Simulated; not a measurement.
# AlN (P6_3mc): Si_N, q = +1, part 2 of 2

Aim: the structure, spin and electronic states of Si_N in AlN (P6_3mc) with charge +1. The model is a cell of 72 host atoms with 1 N taken out and 1 Si put in.

Plane-wave PAW DFT, r2SCAN; relaxation and single points of a defect supercell at fixed charge in a uniform background.

So far: The structure; Geometry, r2SCAN.

## Step 2: Geometry, r2SCAN (continued)

Level of this step: plane-wave PAW DFT, r2SCAN; relaxation of all atoms of a defect supercell at fixed charge in a uniform background; PAW set soft_1.

Step by step:

```
step  energy less that of the first step (eV)  largest force component (eV/Å)
   1                                   0.0000                         11.7013
   2                                  -6.9879                          4.6819
   3                                  -9.3280                          1.1455
   4                                  -9.5357                          0.4786
   5                                  -9.6488                          0.4790
   6                                  -9.1607                          2.4586
   7                                  -9.7384                          0.3032
   8                                  -9.7608                          0.2569
   9                                  -9.8010                          0.3755
  10                                  -9.8229                          0.2388
  11                                  -9.8456                          0.1195
  12                                  -9.8509                          0.1088
  13                                  -9.8548                          0.0576
  14                                  -9.8557                          0.0292
  15                                  -9.8559                          0.0147
```

Relaxation step 6 was tried and not accepted.

The atoms that moved most (Å, from the sites as typed, ahead of the random displacement, the mean shift of all atoms taken out):

```
atom      dx      dy      dz  length
Al33   0.210  -0.120  -0.755   0.793
Si35  -0.202   0.118  -0.390   0.454
Al34  -0.276   0.157   0.232   0.393
 N60   0.160   0.051  -0.164   0.235
 N28   0.036  -0.163  -0.162   0.232
 N36   0.133  -0.077   0.161   0.223
Al58   0.102   0.164   0.018   0.194
Al26  -0.093  -0.168   0.019   0.193
```

The largest force component ends at 0.0147 eV/Å, within the tolerance of 0.02 eV/Å. The energy fell by 9.86 eV, counted from the randomly displaced start.

Neighbours of Si35 at the end:

```
atom  distance (Å)
Al34         2.234
Al58         2.309
Al26         2.309
Al33         2.315
 N36         2.395
 N43         3.037
 N11         3.040
 N28         3.078
 N60         3.079
```

## Step 3: Levels and charges at this geometry

The relaxed structure is kept and the sampling changed to a 2×2×2 shifted mesh. This run also reports how far each state near the gap is spread.

The sampling is now a 2×2×2 shifted mesh.

qp1.point/input.yaml

```yaml
crystal:
  checkpoint: "../qp1.relax_smeared.run"
  host: checkpoint
total_charge: 1
basis:
  ecutwfc: 500
  xc_grid: 2
hamiltonian:
  xc: r2scan
  pseudopotentials: { kind: paw, paw: { folder: soft_1 } }
kpoints:
  mp_grid: { grid: [2, 2, 2], shift: [0.5, 0.5, 0.5] }
scf:
  occupations: { method: fermi_dirac, width: 0.01 }
  max_iter: 60
output:
  forces: true
  eigenvalues: true
  charged_corrections:
    epsilon: [4.49, 4.49, 4.72]
    static_epsilon: [8.15, 8.15, 9.65]
    defect_position: [0.555556, 0.444444, 0.440398]
  eigenstates: { localisation: true }
  populations: true
  band_densities: [{ bands: [v1, v1] }, { bands: [c1, c1] }]
  write_density: true
  write_potential: true
  volumetric_format: npy
checkpoint:
  read: "../qp1.relax_smeared.run"
  write: "../qp1.point.run"
  compress: false
  write_wavefunctions: false
  write_every: 100000
```

The run is started by

```console
$ dft run input.yaml --threads 4 --pin off --max-ram 7536MiB --backend cpu --events-out ev --progress --plain --runs-dir out
```

Numbers of over 12 decimals in the logs are rounded to 6 here.

Log:

```text
[...]
crystal.checkpoint: the structure is that of <dir>, a `relax` run, at its step 15: its result, under r2scan at a charge of 1 e; 72 atoms read, 0 with a starting moment; crystal.structure_sha256 for this input is
[...]
Crystal: 72 atoms, lattice volume = 748.907 Å³
Basis set: ecut = 500 eV, 18913 PW (Γ), exchange–correlation on 144×144×150 points (8 copies of the dense FFT grid, shifted against one another)
Bands: 215, of which v1, the nominal top of the filled ones, is band 143 counted from 1 (142 counted from 0)
Symmetry: 1 space group operations
[...]
k-points: 4 of 8 (time reversal used)
[...]
Stability of the state it starts from, as read at its close in the unpolarized treatment: not read negative (Ritz values of 1 − χ₀K, real part plus size of imaginary part, from 1.0 to 1.6, by its mixing steps under no symmetry)
[...]
SCF iter   7: F=-33678.803365 eV  HF=-33678.803365 eV  |F-HF|=3.41e-9  |Δ(HF+E_count)|=   2.87e-9  Δρ=1.34e-6  dr2=1.19e-8  dr2_τ=1.86e-9  ethr=3.50e-11  ⟨swp⟩=12.0  Hψ=4780  notcnv=0
SCF 1 converged in 7 iterations: F = -33678.803365 eV  dr2 = 1.19e-8
[...]
SCF converged after 7 iterations
Free energy (F): -33678.803365 eV
[...]
Internal energy: -33678.803365 eV  (E = F + TS)
E sigma→0 (E₀):  -33678.803365 eV
Fermi energy:    9.298035 eV
[...]
--- Forces (eV/Å), atoms counted from 1 ---
  atom   1  Al     0.01919531    -0.03678589    -0.04484881
  atom   2  Al    -0.04058102     0.01355501    -0.02584782
  [... 23 atoms left out ...]
  atom  26  Al    -0.04187118    -0.00167399    -0.05252333
  [... 5 atoms left out ...]
  atom  32  N     -0.03317597     0.03658696     0.03186997
  atom  33  Al     0.01077717    -0.02413575     0.00176212
  atom  34  Al    -0.01408941     0.02666566    -0.04263878
  atom  35  Si    -0.01132061    -0.00354163    -0.01338318
  atom  36  N     -0.01554490     0.00865408     0.02847999
  atom  37  Al     0.02500759    -0.01848214    -0.01946493
  [... 20 atoms left out ...]
  atom  58  Al    -0.02779796     0.04657654    -0.04128091
  atom  59  N      0.03184235    -0.01506832     0.03377238
  [... 4 atoms left out ...]
  atom  64  N     -0.04179309     0.01246460     0.01939881
  [... 8 atoms left out ...]
  max |Σ_I F_I| component: 2.27e-2 eV/Å
[...]
F Makov-Payne    = n/a  (the rows are of the electrons' constant alone; dft place-levels tells what screens the charge)
[...]
--- Band table (eV) ---
[...]
[... further k-points left out ...]
--- Löwdin populations: 72 sites ---
  site symbol       q [e]
     0     Al      1.8364
     1     Al      1.8367
  [... 23 atoms left out ...]
    25     Al      2.0201
  [... 5 atoms left out ...]
    31      N      6.0366
    32     Al      1.9570
    33     Al      2.0203
    34     Si      4.3061
    35      N      5.9303
    36     Al      1.8477
  [... 20 atoms left out ...]
    57     Al      2.0204
    58      N      6.0538
  [... 4 atoms left out ...]
    63      N      6.0364
  [... 8 atoms left out ...]
  spilling = 0.008500 (of n_electrons = 286.000000)
--- Band densities, each state counted as filled ---
  window                                       electrons  max residual (eV)  cut levels
  bands: [v1, v1]                               2.000000             1.6e-9           0
  bands: [c1, c1]                               2.000000             1.6e-4           0
```

Wall time 85 s (4 threads of Arm Neoverse V1, shared host); peak memory 3.9 GiB.

The column dr2 measures how far the density is from self-consistency, as an energy; F and HF (Harris–Foulkes) agree once it is small.

Under r2SCAN at a 2×2×2 shifted mesh the largest force component on this structure is 0.10 eV/Å, so it isn't at rest in these settings.

States next to the filling edge at the first k-point, on the run's own zero (eigenstates.tsv). The participation number counts the atoms that a state is spread over, of 72; bands count from 0.

```
spin  band  energy (eV)  occupation  participation  largest share on  share
both   137        6.532        2.00           42.8               N43   0.05
both   138        6.592        2.00           37.9               N52   0.06
both   139        6.679        2.00           35.7               N48   0.05
both   140        6.777        2.00           38.5               N51   0.05
both   141        8.557        2.00            5.8              Si35   0.38
both   142        8.620        2.00            6.1              Si35   0.37
both   143        9.669        0.00            6.4              Si35   0.34
both   144       12.703        0.00           49.1              Al34   0.06
both   145       12.843        0.00           59.1              Si35   0.04
both   146       13.033        0.00           50.3              Al34   0.05
both   147       13.071        0.00           62.7              Al37   0.03
```

Under r2SCAN at the first k-point of a 2×2×2 shifted mesh, the highest filled state is spread over 6 of 72 atoms, and the lowest empty one, 1.05 eV above it, is spread over 6 of 72 atoms.

Löwdin populations of the atoms near the centre, and their excess over far atoms of the same element, which can also hold differences between inequivalent host sites (the log counts sites from 0):

```
atom  distance from the centre (Å)  electrons  excess
Si35                          0.46      4.306       -
Al58                          2.05      2.020   0.166
Al26                          2.06      2.020   0.166
Al34                          2.26      2.020   0.166
Al33                          2.67      1.957   0.102
 N36                          2.85      5.930  -0.133
 N64                          3.08      6.036  -0.027
Al37                          3.08      1.848  -0.007
```

Smooth density of the highest filled band in the ac plane at fractional y = 0.444, through the centre, with atoms of Al and N and Si within 0.45 Å of it.

Values in units of 1e-2 Å⁻³, 13 rows by 16 columns, each cell a mean:
```
0.0 0.0 0.0 0.1 0.1 0.0 0.0 0.0 0.0 0.0 0.0 0.0 0.0 0.2 0.4 0.1
0.0 0.0 0.0 0.1 0.1 0.0 0.0 0.0 0.0 0.0 0.0 0.0 0.0 0.0 0.2 0.1
0.0 0.0 0.0 0.0 0.0 0.0 0.0 0.0 0.0 0.0 0.0 0.0 0.0 0.0 0.0 0.0
0.0 0.0 0.0 0.0 0.0 0.0 0.1 0.1 0.0 0.0 0.0 0.0 0.0 0.0 0.0 0.0
0.0 0.0 0.0 0.0 0.0 0.0 0.1 0.1 0.1 0.0 0.0 0.1 0.0 0.0 0.0 0.0
0.1 0.1 0.1 0.0 0.1 0.1 1.0 1.7 1.1 0.3 0.3 0.1 0.0 0.0 0.0 0.1
0.4 0.7 2.0 1.9 2.4 0.4 3.7 7.1 3.7 1.1 2.2 1.2 0.2 1.2 0.8 1.0
0.3 0.6 2.5 2.9 3.3 0.4 3.5 6.9 3.2 3.8 5.7 2.2 0.3 2.4 1.8 1.3
0.1 0.1 0.1 0.1 0.2 0.1 1.1 2.2 3.7 6.7 4.9 1.3 0.1 0.2 0.1 0.1
0.0 0.0 0.0 0.0 0.0 0.1 0.1 0.4 1.9 3.1 1.4 0.2 0.1 0.0 0.0 0.0
0.0 0.0 0.0 0.0 0.1 0.2 0.2 0.1 0.1 0.1 0.2 0.3 0.1 0.0 0.0 0.0
0.0 0.0 0.0 0.0 0.0 0.1 0.1 0.1 0.0 0.0 0.1 0.1 0.0 0.0 0.0 0.0
0.0 0.0 0.0 0.0 0.0 0.0 0.0 0.0 0.0 0.0 0.0 0.0 0.0 0.0 0.1 0.0
```
Columns run along a (9.3 Å), rows up along c (10.0 Å). Atoms in or near the plane, at fractional coordinates: Al at (0.22, 0.26), N at (0.21, 0.45), Al at (0.22, 0.76), N at (0.22, 0.95), Al at (0.57, 0.17), Si at (0.54, 0.40), Al at (0.55, 0.75), N at (0.56, 0.95), Al at (0.89, 0.25), N at (0.89, 0.44), Al at (0.89, 0.75), N at (0.89, 0.94).

Smooth density of the lowest empty band in the ac plane at fractional y = 0.444, through the centre, with atoms of Al and N and Si within 0.45 Å of it.

Ten steps, logarithmic in the rise over the least value, from '0' (0.00 Å⁻³) to '9' (0.17 Å⁻³), each cell a mean:
```
00001464100000100000001210
00001322100000000000012210
00012320000000000000001210
00012210000000000000000000
00001000000000000000000000
00000000000000000000000000
00000000000000001110000000
00000000000001100121000000
00000000000012332100000000
00000000000124565532000000
01110000000035788764100000
12232122012126899975213111
22345465135545899975246443
32245475147875688764157564
21111142147997654431033233
10000010036899986200011011
00000000012589997410000000
00000000134347886410000000
00000000135643554200000000
00000012113542000111000000
00000022321121000110000000
00000012332100000000000000
00000000222100000000000000
00001332001000000000000000
```
Columns run along a (9.3 Å), rows up along c (10.0 Å). Atoms in or near the plane, at fractional coordinates: Al at (0.22, 0.26), N at (0.21, 0.45), Al at (0.22, 0.76), N at (0.22, 0.95), Al at (0.57, 0.17), Si at (0.54, 0.40), Al at (0.55, 0.75), N at (0.56, 0.95), Al at (0.89, 0.25), N at (0.89, 0.44), Al at (0.89, 0.75), N at (0.89, 0.94).

Electrostatic potential energy in the ac plane at fractional y = 0.444, through the centre, with atoms of Al and N and Si within 0.45 Å of it. With pseudopotentials it is smooth inside the atoms' cores, unlike the true potential.

Ten even steps from '_' (-31 eV) to '@' (11 eV), each cell a mean:
```
%%####%%==____--%%########::____==%%####%%##::__::##
@@%%@@%%==____--%%%%%%%%%%--____++@@%%%%%%**______**
@@@@@@@@%%====##@@@@@@@@@@%%++**%%@@@@@@@@%%==::==%%
@@@@@@%%##****##@@@@@@@@%%######%%@@@@@@@@%%##**##@@
@@@@@@##++####**##@@@@%%****##****%%@@@@%%****##**##
%%@@%%**##@@@@**##@@@@%%**##@@@@++##@@@@%%++%%@@%%++
%%@@@@##**%%%%**##@@@@%%**##@@%%**%%@@@@%%**%%@@##**
@@@@@@%%##****##%%@@@@@@%%**++**##@@@@@@@@##******##
@@@@@@@@@@%%%%@@@@@@@@@@@@%%%%%%@@@@@@@@@@@@%%%%%%@@
@@@@@@@@@@@@@@@@@@@@@@@@@@@@@@@@@@@@@@@@@@@@@@@@@@@@
%%%%%%@@@@@@@@@@%%%%%%@@@@@@@@@@@@@@%%%%@@@@@@@@@@@@
##**##%%%%++**%%%%%%%%@@@@%%%%%%@@%%%%%%%%@@##**%%%%
%%##%%%%::____++@@@@@@%%**----++%%%%%%%%%%**..__::%%
@@@@@@%%::____++@@@@@@##::--==..**@@@@@@@@++____..##
@@@@@@@@##==++%%@@@@@@##::--++..**@@@@@@@@%%==--**@@
@@@@@@@@%%****##%%@@@@%%==::::==%%@@@@@@@@%%######%%
%%@@@@##**####**##@@@@@@%%##**##@@@@@@@@%%****##****
%%@@@@##**@@@@##**%%@@@@@@##****##%%@@@@%%++%%@@%%++
%%@@@@##**%%%%**##%%@@@@%%****##**##@@@@%%**##@@##**
@@@@@@@@##******%%@@@@@@##**@@@@##**%%@@@@##******##
@@@@@@@@@@%%%%@@@@@@@@@@##++##%%****%%@@@@@@%%%%%%@@
@@@@@@@@@@@@@@@@@@@@@@@@%%##**++**%%@@@@@@@@@@@@@@@@
%%##%%%%@@@@@@@@@@%%##%%%%%%%%%%%%%%%%%%@@@@@@@@@@@@
##****%%%%**++%%%%##**##%%##====%%%%####%%@@%%##%%%%
```
Columns run along a (9.3 Å; values clipped at the 3rd and 97th percentile), rows up along c (10.0 Å). Atoms in or near the plane, at fractional coordinates: Al at (0.22, 0.26), N at (0.21, 0.45), Al at (0.22, 0.76), N at (0.22, 0.95), Al at (0.57, 0.17), Si at (0.54, 0.40), Al at (0.55, 0.75), N at (0.56, 0.95), Al at (0.89, 0.25), N at (0.89, 0.44), Al at (0.89, 0.75), N at (0.89, 0.94).

From the caveats of place-levels on the r2SCAN run of this state at a 2×2×2 shifted mesh, each cut to its opening words:

- charge +1: its sublattices stand up to 0.0127 Å off the host's, which by the two runs' forces adds about -0.02 eV to its energy against the host's, and moves the band [...]
- charge +1: its displacements don't fall off away from the defect: farther atoms stand 0.051 Å off the host's places

## Step 4: Outcome

```yaml
charge: +1
total_moment: none, the run has no spin polarisation
energy_over_the_lowest_state_of_this_charge_uncorrected: 0.38 eV
energy_gained_in_the_first_finished_relaxation_of_this_state_as_set_up: 9.86 eV, from the randomly displaced start
largest_displacement_from_the_ideal_sites: 0.79 Å
neighbours_of_si35: Al 2.23, Al 2.31, Al 2.31, Al 2.31, N 2.39, N 3.04, N 3.04, N 3.08, N 3.08 Å
correction_by_place_levels_image_charge_and_alignment_r2scan: 0.36 eV
move_of_si35_off_its_site: 0.45 Å
highest_filled_state_at_the_first_k_point: spread over 6 of 72 atoms
lowest_empty_state_at_the_first_k_point: 1.05 eV above it, spread over 6 of 72 atoms
```

What this shows: At charge +1 the cell relaxes by 9.86 eV from its start (a figure that depends in part on that start) in its first finished relaxation; after the last one (r2SCAN) atoms stand up to 0.79 Å from the ideal sites; at the first k-point the highest filled state is spread over 6 of 72 atoms and the lowest empty one lies 1.05 eV above it. place-levels (r2SCAN) holds charge +1 at 2 μB (lowest) and 0 μB (0.38 eV over the lowest), and puts (+1/0) at 1.70 eV above the valence top, with a gap of 4.88 eV. Another run of this charge, with another spin or start, lies 0.38 eV lower under r2SCAN at a 2×2×2 shifted mesh, so this is not the ground state. The energy fell by 9.856 eV from the randomly displaced start; against the sites as typed, Al33 ends farthest off, by 0.79 Å, once the mean shift is taken out. Fixed occupations did not converge here, and a width of 0.01 eV did. Keep in mind: r2SCAN makes the gap too small and tends to spread out bound carriers; force components of up to 0.10 eV/Å remain in a run at the final settings.

[Logs are printed without paths, hosts, clocks, repeated set-up lines and the standing remarks that a program may print on its own settings, such as how far it seeks lower states.]

[Hosts, paths, dates, database ids (printed as entryN), source tags and the programs' standing remarks are cut or masked in the printed files.]

[A defect's name tells the site on which it was built; relaxed atoms can leave that site.]

[For some hosts the program warned that the k-mesh of the response run may be too coarse for force constants and the static dielectric constant; such warnings are not shown here.]
